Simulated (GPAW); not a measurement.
# Angle-resolved view of monolayer GeS, strain +1 %

How far below the vacuum do the levels of monolayer GeS, strain +1 % lie, and where along the normal do they sit?

Method: DFT, PBEsol, PAW datasets of GPAW, plane waves, scalar-relativistic, in GPAW 26.7.0.

### 1. Set-up

The cell holds 4 atoms: 2 Ge and 2 S. Its edges and angles: a = 3.682 Å, b = 4.342 Å, c = 17.681 Å, α = 90.0°, β = 90.0°, γ = 90.0°. It derives from GeS. How the cell was made: sheets cut from a layered crystal; 1 sheet; biaxial strain (%): 1. Regions: L1, 2 atoms (1 S and 1 Ge); L2, 2 atoms (1 Ge and 1 S). Vacuum lies along c.

Coordinates:

```xyz
4
Lattice="3.6825 0.0000 0.0000 0.0000 4.3420 0.0000 0.0000 0.0000 17.6810" Properties=species:S:1:pos:R:3
Ge    2.7618    2.7255   10.1810
S     0.9206    4.3320    9.8834
S     2.7618    2.1610    7.7977
Ge    0.9206    0.5545    7.5000
```

### 2. Relaxation

The cut or typed positions aren't at rest, and spectra shift with geometry, so the relaxation comes first.

Contents of run.py:

```python
import json
import numpy as np
from ase import Atoms
from ase.parallel import paropen
from gpaw import GPAW, PW, FermiDirac, Mixer, MixerDif, setup_paths
from ase.constraints import FixAtoms
from ase.optimize import BFGS

setup_paths.insert(0, '.')
atoms = Atoms(['Ge', 'S', 'S', 'Ge'],
              cell=[[3.68246, 0.0, 0.0], [0.0, 4.34199, 0.0], [0.0, 0.0, 17.68104]],
              scaled_positions=[[0.75, 0.6277, 0.575817], [0.25, 0.9977, 0.558982], [0.75, 0.4977, 0.441018], [0.25, 0.1277, 0.424183]],
              pbc=(True, True, True))
params = dict(mode=PW(420),
              xc='PBEsol',
              kpts={'size': (6, 6, 1), 'gamma': True},
              occupations=FermiDirac(0.02),
              nbands=-8,
              maxiter=200,
              txt='gs.txt',
              mixer=Mixer(0.05, 8, 80))
atoms.calc = calc = GPAW(**params)
opt = BFGS(atoms, trajectory='relax.traj', logfile='relax.log')
done = opt.run(fmax=0.03, steps=45)
atoms.get_potential_energy()
ef = calc.get_fermi_level()
nk, ns = len(calc.get_ibz_k_points()), calc.get_number_of_spins()
out = dict(free=atoms.get_potential_energy(force_consistent=True), ef=ef, nel=calc.get_number_of_electrons(), cell=atoms.cell[:], frac=atoms.get_scaled_positions(wrap=False),
           eig=[[calc.get_eigenvalues(k, s) for k in range(nk)] for s in range(ns)], forces=atoms.get_forces(apply_constraint=False), done=bool(done))
out['v'] = calc.get_electrostatic_potential().mean(axis=(0, 1))
with paropen('out.json', 'w') as f:
    json.dump(out, f, default=lambda a: a.tolist())
```

On the command line:

```
> gpaw-setup -f PBEsol Ge > setup.log
> gpaw-setup -f PBEsol S > setup.log
> OMP_NUM_THREADS=1 mpirun -n 2 gpaw python run.py > run.log
```

Numbers of over 12 decimals in the logs are rounded to 6 here.

What it wrote:

```text
__  _  _
 | _ |_)|_||  |
 |__||  | ||/\| - 26.7.0

units:  Angstrom and eV
cores:  2
OpenMP: True

Versions:

Paths:
        _gpaw.cpython-312-x86_64-linux-gnu.so

Git-hashes:

OMP_NUM_THREADS: 1

Environment variables:
  GPAW_CPUPY:          False
  GPAW_DEBUG:          False
  GPAW_MPI_BACKEND:    cgpaw
  GPAW_MPI_OPTIONS:    None
  GPAW_NO_C_EXTENSION: False
  GPAW_NO_GPU_MPI:     False
  GPAW_TRACE:          False
  GPAW_USE_GPUS:       False

Input parameters:
  mode=PW(ecut=420.0),
  kpts=MonkhorstPack(size=(6, 6, 1), gamma=True),
  maxiter=200,
  mixer=Pulay(name='pulay', nmaxold=8, beta=0.05, weight=80, sigma=0.015, g_ss=None),
  nbands=-8,
  occupations=Occupations(name='fermi-dirac', width=0.02, fixmagmom=False),
  xc=XC(name='PBEsol')

Diagonalizing LCAO Hamiltonian
Converting LCAO to pw mode
    .--------.
   /|        |
  / |        |
 *  |        |
 |  |        |
 |  |        |
 |  |        |
 |  |        |
 |  |        |
 |  |        |
 |  | S   Ge |
 |  |        |
 |  |        |
 |  |        |
 |  |    S   |
 |  Ge       |
 |  |        |
 |  |        |
 |  |        |
 |  |        |
 |  |        |
 |  |        |
 |  .--------.
 | /        /
 |/        /
 *--------*

Atoms  # Å, Bohr magnetons
|   | symbol |        x |        y |         z |    initial magnetic moments |
|---|--------|----------|----------|-----------|-----------------------------|
| 0 |     Ge | 2.761845 | 2.725467 | 10.181043 | ( 0.0000,  0.0000,  0.0000) |
| 1 |      S | 0.920615 | 4.332003 |  9.883383 | ( 0.0000,  0.0000,  0.0000) |
| 2 |      S | 2.761845 | 2.161008 |  7.797657 | ( 0.0000,  0.0000,  0.0000) |
| 3 |     Ge | 0.920615 | 0.554472 |  7.499997 | ( 0.0000,  0.0000,  0.0000) |

Unit cell  # Å
| periodic |        x |        y |         z |   lengths |    angles |
|----------|----------|----------|-----------|-----------|-----------|
|      yes | 3.682460 | 0.000000 |  0.000000 |  3.682460 | 90.000000 |
|      yes | 0.000000 | 4.341990 |  0.000000 |  4.341990 | 90.000000 |
|      yes | 0.000000 | 0.000000 | 17.681040 | 17.681040 | 90.000000 |

Number of symmetries: 1
Symmetry operations  # r_c * U_cc + t_c -> r_c
|   | kind |            matrix            |
|---|------|------------------------------|
| 0 |  E   |  1, 0, 0,  0, 1, 0,  0, 0, 1 |

BZ-sampling:
  Number of BZ points: 36
  Number of IBZ points: 20

  Monkhorst-Pack size: [6, 6, 1]
  Monkhorst-Pack shift: [0.083333, 0.083333, 0.0]

K-points  # in reciprocal-cell coordinates
|     |                                coordinates |     weight |
|-----|--------------------------------------------|------------|
|   0 | (  0.00000000,   0.00000000,   0.00000000) | 0.02777778 |
|   1 | (  0.00000000,   0.16666667,   0.00000000) | 0.05555556 |
|   2 | (  0.00000000,   0.33333333,   0.00000000) | 0.05555556 |
|   3 | (  0.00000000,   0.50000000,   0.00000000) | 0.02777778 |
|   4 | (  0.16666667,  -0.33333333,   0.00000000) | 0.05555556 |
|   5 | (  0.16666667,  -0.16666667,   0.00000000) | 0.05555556 |
|   6 | (  0.16666667,   0.00000000,   0.00000000) | 0.05555556 |
|   7 | (  0.16666667,   0.16666667,   0.00000000) | 0.05555556 |
|   8 | (  0.16666667,   0.33333333,   0.00000000) | 0.05555556 |
|   9 | (  0.16666667,   0.50000000,   0.00000000) | 0.05555556 |
| ... |                                            |            |
|  19 | (  0.50000000,   0.50000000,   0.00000000) | 0.02777778 |

Plane wave coefficients: 5556
Cutoff: 420.0 eV

Spin-components: 1 (collinear spins)
Bands:           18
Projectors:      20
Spin-degeneracy: 2
Datatype:        complex128

  Storage: CPU
  Wave functions: 31_916_160 bytes (15_958_080 per core)
  Projectors: 40_781_760 bytes (20_390_880 per core)

Parallelization:
  kpt:    2
  domain: 1
  band:   1

Density:
  Valence electrons: 20.0
  Components: 1
  Grid points: [18 21 84]
  Charge: 0.0  # |e|

Potential:
  Grid points: [18 21 84]

species:
  Ge:
    name:    Germanium
    Z:       32.0
    valence: 4
    core:    28
    charge:  0.0  # [|e|]
    compensation charges:
      type: gauss
      rc: 0.32  # [Å]
      lmax: 2
    cutoffs:
      filter: 1.77  # [Å]
      core: 3.42  # [Å]
    projectors
    | kind |    occ | energy [eV] | rcut [Å] |
    |------|--------|-------------|----------|
    |   4s |  2.000 |     -11.738 |    1.005 |
    |   4p |  2.000 |      -3.898 |    1.005 |
    |    s |        |      15.473 |    1.005 |
    |    p |        |      23.314 |    1.005 |
    |    d |        |       0.000 |    1.005 |

    Using partial waves for Ge as LCAO basis

  S:
    name:    Sulfur
    Z:       16.0
    valence: 6
    core:    10
    charge:  0.0  # [|e|]
    compensation charges:
      type: gauss
      rc: 0.24  # [Å]
      lmax: 2
    cutoffs:
      filter: 1.77  # [Å]
      core: 1.66  # [Å]
    projectors
    | kind |    occ | energy [eV] | rcut [Å] |
    |------|--------|-------------|----------|
    |   3s |  2.000 |     -17.192 |    0.974 |
    |   3p |  4.000 |      -6.978 |    0.979 |
    |    s |        |      10.020 |    0.974 |
    |    p |        |      20.234 |    0.979 |
    |    d |        |       0.000 |    0.900 |

    Using partial waves for S as LCAO basis

Reference energy: -135791.918536  # eV

eigensolver:
  PPCG
  Converge bands: occupied
  niter=2

density mixing:
  Pulay-Mixer
  Linear mixing parameters: 0.05
  Old densities: 8
  Fourier metric: weight=80, sigma=0.015

occupation numbers:
  Fermi-Dirac:
    width: 0.0200  # eV

poisson solver:
  ecut: 3360.0  # eV

xc functional:
  name: PBEsol with 2 nearest neighbor stencil

Initialization done in: 3.104 s

convergence criteria:
- Maximum [total energy] change in last 3 cyles: 0.0005 eV / valence electron
- Maximum integral of absolute [dens]ity change: 0.0001 electrons / valence electron
- Maximum integral of absolute [eigenst]ate change: 4e-08 eV^2 / valence electron
maximum number of iterations: 200

SCF iterations
|iter     |     time |      energy | eigst |  dens |
|---------|----------|-------------|-------|-------|
|iter:   1|          |  -19.784076 | -0.26 |       |
|iter:   2|          |  -19.706029 | -1.75 | -0.98 |
|iter:   3|          |  -19.410569 | -2.02 | -1.03 |
|iter:   4|          |  -19.403341 | -3.21 | -1.30 |
|iter:   5|          |  -19.381043 | -2.86 | -1.36 |
|iter:   6|          |  -19.389452 | -3.14 | -1.97 |
|iter:   7|          |  -19.378110 | -3.25 | -1.89 |
|iter:   8|          |  -19.378172 | -4.81 | -2.53 |
|iter:   9|          |  -19.378075c| -4.66 | -2.50 |
|iter:  10|          |  -19.377873c| -4.85 | -2.75 |
|iter:  11|          |  -19.377877c| -6.25 | -3.33 |
[...]
Spinorbit:         0.000000
  ----------------------------
  Free energy:     -19.411679
  Extrapolated:    -19.411679

dipole moment: (0.000535, -18.812901, 0.002596)  # |e|*Ang

Fermi level: -0.807
Eigenvalues  # (at kpt = [0.000, 0.000, 0.000])
| band index |      eig [eV] | occ [0-2] |
|------------|---------------|-----------|
[...]
|        ... |               |           |
[...]
Gap: 1.664 eV
Transition (v -> c):
  (s=0, k=2, n=9, [0.00, 0.33, 0.00]) -> (s=0, k=12, n=10, [0.33, 0.00, 0.00])
Direct/indirect transitions are different
Direct gap: 1.983 eV
Transition at: (s=0, k=2, n=9, [0.00, 0.33, 0.00])

Forces  # eV/Ang
|        x |        y |        z |
|----------|----------|----------|
[...]
Force computation time: 0.176  # s
    .--------.
   /|        |
  / |        |
 *  |        |
[...]
|  |     Ge |
[...]
| S|        |
 |  |    S   |
 |  Ge       |
[...]
|  .--------.
 | /        /
 |/        /
 *--------*

Atoms  # Å, Bohr magnetons
|   | symbol |        x |        y |         z |    initial magnetic moments |
|---|--------|----------|----------|-----------|-----------------------------|
| 0 |     Ge | 2.761845 | 2.701473 | 10.082630 | ( 0.0000,  0.0000,  0.0000) |
| 1 |      S | 0.920615 | 4.356600 |  9.930413 | ( 0.0000,  0.0000,  0.0000) |
| 2 |      S | 2.761845 | 2.185618 |  7.751685 | ( 0.0000,  0.0000,  0.0000) |
| 3 |     Ge | 0.920615 | 0.530395 |  7.599476 | ( 0.0000,  0.0000,  0.0000) |

Unit cell  # Å
| periodic |        x |        y |         z |   lengths |    angles |
|----------|----------|----------|-----------|-----------|-----------|
|      yes | 3.682460 | 0.000000 |  0.000000 |  3.682460 | 90.000000 |
|      yes | 0.000000 | 4.341990 |  0.000000 |  4.341990 | 90.000000 |
|      yes | 0.000000 | 0.000000 | 17.681040 | 17.681040 | 90.000000 |

Initialization done in: 0.395 s

convergence criteria:
- Maximum [total energy] change in last 3 cyles: 0.0005 eV / valence electron
- Maximum integral of absolute [dens]ity change: 0.0001 electrons / valence electron
- Maximum integral of absolute [eigenst]ate change: 4e-08 eV^2 / valence electron
maximum number of iterations: 200

SCF iterations
|iter     |     time |      energy | eigst |  dens |
|---------|----------|-------------|-------|-------|
|iter:   1|          |  -19.411811c| -5.30 |       |
|iter:   2|          |  -19.411810c| -6.94 | -3.58 |
|iter:   3|          |  -19.411806c| -6.83 | -3.62 |
|iter:   4|          |  -19.411805c| -7.67c| -3.97 |
|iter:   5|          |  -19.411804c| -7.58c| -4.15c|

Converged in 5 steps
SCF loop duration: 6.215 s (1.243 s/step)
Energy contributions relative to reference atoms: (reference = -135791.918536)

Energy contributions:
  Kinetic:          22.717082
  Coulomb:         -24.000030
  Zero:              0.081502
  External:          0.000000
  Xc:              -18.210359
  Entropy:          -0.000000
  Spinorbit:         0.000000
  ----------------------------
  Free energy:     -19.411804
  Extrapolated:    -19.411804

dipole moment: (-0.000213, -18.817088, -0.000946)  # |e|*Ang

Fermi level: -0.807
Eigenvalues  # (at kpt = [0.000, 0.000, 0.000])
| band index |      eig [eV] | occ [0-2] |
|------------|---------------|-----------|
[...]
|        ... |               |           |
[...]
Gap: 1.667 eV
Transition (v -> c):
  (s=0, k=2, n=9, [0.00, 0.33, 0.00]) -> (s=0, k=12, n=10, [0.33, 0.00, 0.00])
Direct/indirect transitions are different
Direct gap: 1.982 eV
Transition at: (s=0, k=2, n=9, [0.00, 0.33, 0.00])

Forces  # eV/Ang
|        x |        y |        z |
|----------|----------|----------|
|  0.00000 |  0.03552 | -0.01199 |  # Ge   0
|  0.00000 | -0.03122 | -0.00127 |  # S    1
| -0.00000 | -0.03160 |  0.00083 |  # S    2
|  0.00000 |  0.03615 |  0.01145 |  # Ge   3

Force computation time: 0.149  # s
    .--------.
   /|        |
  / |        |
 *  |        |
[...]
|  |        |
 |  |     Ge |
 |  |        |
 | S|        |
 |  |    S   |
 |  Ge       |
 |  |        |
 |  |        |
 |  |        |
 |  |        |
 |  |        |
 |  |        |
 |  .--------.
 | /        /
 |/        /
 *--------*

Atoms  # Å, Bohr magnetons
|   | symbol |        x |        y |         z |    initial magnetic moments |
|---|--------|----------|----------|-----------|-----------------------------|
| 0 |     Ge | 2.761845 | 2.706377 | 10.083342 | ( 0.0000,  0.0000,  0.0000) |
| 1 |      S | 0.920615 | 4.351911 |  9.927743 | ( 0.0000,  0.0000,  0.0000) |
| 2 |      S | 2.761845 | 2.180882 |  7.754320 | ( 0.0000,  0.0000,  0.0000) |
| 3 |     Ge | 0.920615 | 0.535368 |  7.598706 | ( 0.0000,  0.0000,  0.0000) |

Unit cell  # Å
| periodic |        x |        y |         z |   lengths |    angles |
|----------|----------|----------|-----------|-----------|-----------|
|      yes | 3.682460 | 0.000000 |  0.000000 |  3.682460 | 90.000000 |
|      yes | 0.000000 | 4.341990 |  0.000000 |  4.341990 | 90.000000 |
|      yes | 0.000000 | 0.000000 | 17.681040 | 17.681040 | 90.000000 |

Initialization done in: 0.320 s

convergence criteria:
- Maximum [total energy] change in last 3 cyles: 0.0005 eV / valence electron
- Maximum integral of absolute [dens]ity change: 0.0001 electrons / valence electron
- Maximum integral of absolute [eigenst]ate change: 4e-08 eV^2 / valence electron
maximum number of iterations: 200

SCF iterations
|iter     |     time |      energy | eigst |  dens |
|---------|----------|-------------|-------|-------|
|iter:   1|          |  -19.413176c| -3.77 |       |
|iter:   2|          |  -19.412935c| -5.44 | -2.59 |
|iter:   3|          |  -19.412196c| -4.43 | -2.66 |
|iter:   4|          |  -19.412178c| -6.12 | -3.11 |
|iter:   5|          |  -19.412084c| -5.48 | -3.18 |
|iter:   6|          |  -19.412082c| -6.86 | -3.53 |
|iter:   7|          |  -19.412077c| -6.82 | -3.62 |
|iter:   8|          |  -19.412077c| -7.43c| -3.97 |
|iter:   9|          |  -19.412077c| -7.53c| -4.13c|

Converged in 9 steps
SCF loop duration: 11.770 s (1.308 s/step)
Energy contributions relative to reference atoms: (reference = -135791.918536)

Energy contributions:
  Kinetic:          23.193956
  Coulomb:         -24.394355
  Zero:              0.080922
  External:          0.000000
  Xc:              -18.292600
  Entropy:          -0.000000
  Spinorbit:         0.000000
  ----------------------------
  Free energy:     -19.412077
  Extrapolated:    -19.412077

dipole moment: (0.000048, -18.835842, 0.000236)  # |e|*Ang

Fermi level: -0.807
Eigenvalues  # (at kpt = [0.000, 0.000, 0.000])
| band index |      eig [eV] | occ [0-2] |
|------------|---------------|-----------|
[...]
|        ... |               |           |
[...]
|         10 |        -0.119 |     0.000 |
|         11 |         0.756 |     0.000 |
|         12 |         1.535 |     0.000 |
|         13 |         2.434 |     0.000 |
|         14 |         2.497 |     0.000 |
|         15 |         3.247 |     0.000 |
|         16 |         3.406 |     0.000 |
|         17 |         4.244 |     0.000 |

Gap: 1.695 eV
Transition (v -> c):
  (s=0, k=2, n=9, [0.00, 0.33, 0.00]) -> (s=0, k=12, n=10, [0.33, 0.00, 0.00])
Direct/indirect transitions are different
Direct gap: 1.975 eV
Transition at: (s=0, k=0, n=9, [0.00, 0.00, 0.00])

Forces  # eV/Ang
|        x |        y |        z |
|----------|----------|----------|
|  0.00000 | -0.00559 | -0.00059 |  # Ge   0
|  0.00000 | -0.00196 | -0.00456 |  # S    1
| -0.00000 | -0.00193 |  0.00448 |  # S    2
|  0.00000 | -0.00562 |  0.00089 |  # Ge   3

Force computation time: 0.152  # s

timing:  # [seconds]
  Total:  203.485  # ━━━━━━━━━━━━━━━━━━━━━━━━━━━━━━━━━━━━━━━━━━━━━━━━━━━━━━━━
  Init:     2.427  # ╸
  SCF:    193.111  # ━━━━━━━━━━━━━━━━━━━━━━━━━━━━━━━━━━━━━━━━━━━━━━━━━━━━━
  Forces:   2.322  # ╸
  Move:     4.607  # ━╸

Max RSS: 236.102  # MiB
```

It took 3.4 min on 2 MPI ranks of Intel Xeon at 2.80GHz (Skylake/Cascade Lake), shared host; 6.7 min of CPU time.

Step by step:

| step | energy less that of the first step (eV) | largest force (eV/Å) |
| --- | --- | --- |
| 1 | 0.0000 | 0.4176 |
| 2 | -0.0057 | 0.3756 |
| 3 | -0.0198 | 0.2483 |
| 4 | -0.0239 | 0.0860 |
| 5 | -0.0243 | 0.1004 |
| 6 | -0.0008 | 0.4997 |
| 7 | -0.0294 | 0.1474 |
| 8 | -0.0305 | 0.1432 |
| 9 | -0.0231 | 0.2109 |
| 10 | -0.0337 | 0.0502 |
| 11 | -0.0338 | 0.0452 |
| 12 | -0.0339 | 0.0379 |
| 13 | -0.0342 | 0.0057 |

The atoms that moved most (Å):

| atom | dx | dy | dz | length |
| --- | --- | --- | --- | --- |
| Ge4 | 0.000 | -0.019 | 0.099 | 0.101 |
| Ge1 | 0.000 | -0.019 | -0.098 | 0.100 |
| S2 | 0.000 | 0.020 | 0.044 | 0.049 |
| S3 | 0.000 | 0.020 | -0.043 | 0.048 |

The relaxed structure:

```xyz
4
Lattice="3.6825 0.0000 0.0000 0.0000 4.3420 0.0000 0.0000 0.0000 17.6810" Properties=species:S:1:pos:R:3
Ge    2.7618    2.7064   10.0833
S     0.9206    4.3519    9.9277
S     2.7618    2.1809    7.7543
Ge    0.9206    0.5354    7.5987
```

Numbers from this step:

```
free energy                                                         : -19.41 eV
Fermi energy                                                        : -0.8071 eV
gap on the k-mesh                                                   : 1.695 eV
ionisation potential, upper face                                    : 5.085 eV
upper vacuum level less the lowest empty level (Kohn–Sham affinity) : 3.390 eV
ionisation potential, lower face                                    : 5.085 eV
```

The relaxation ends 8.5 meV an atom lower, with a reported largest force of 0.0057 eV/Å.

(Part 1 of 2 ends here.)

[Logs are printed without paths, hosts, clocks, repeated set-up lines and the standing remarks that a program may print on its own settings, such as how far it seeks lower states.]

[Hosts, paths, dates, database ids (printed as entryN), source tags and the programs' standing remarks are cut or masked in the printed files.]

[Maps of the electrostatic potential energy from the unnamed code leave out the sawtooth potential of an applied field or a dipole correction, so their vacuum need not be flat; work functions include it.]
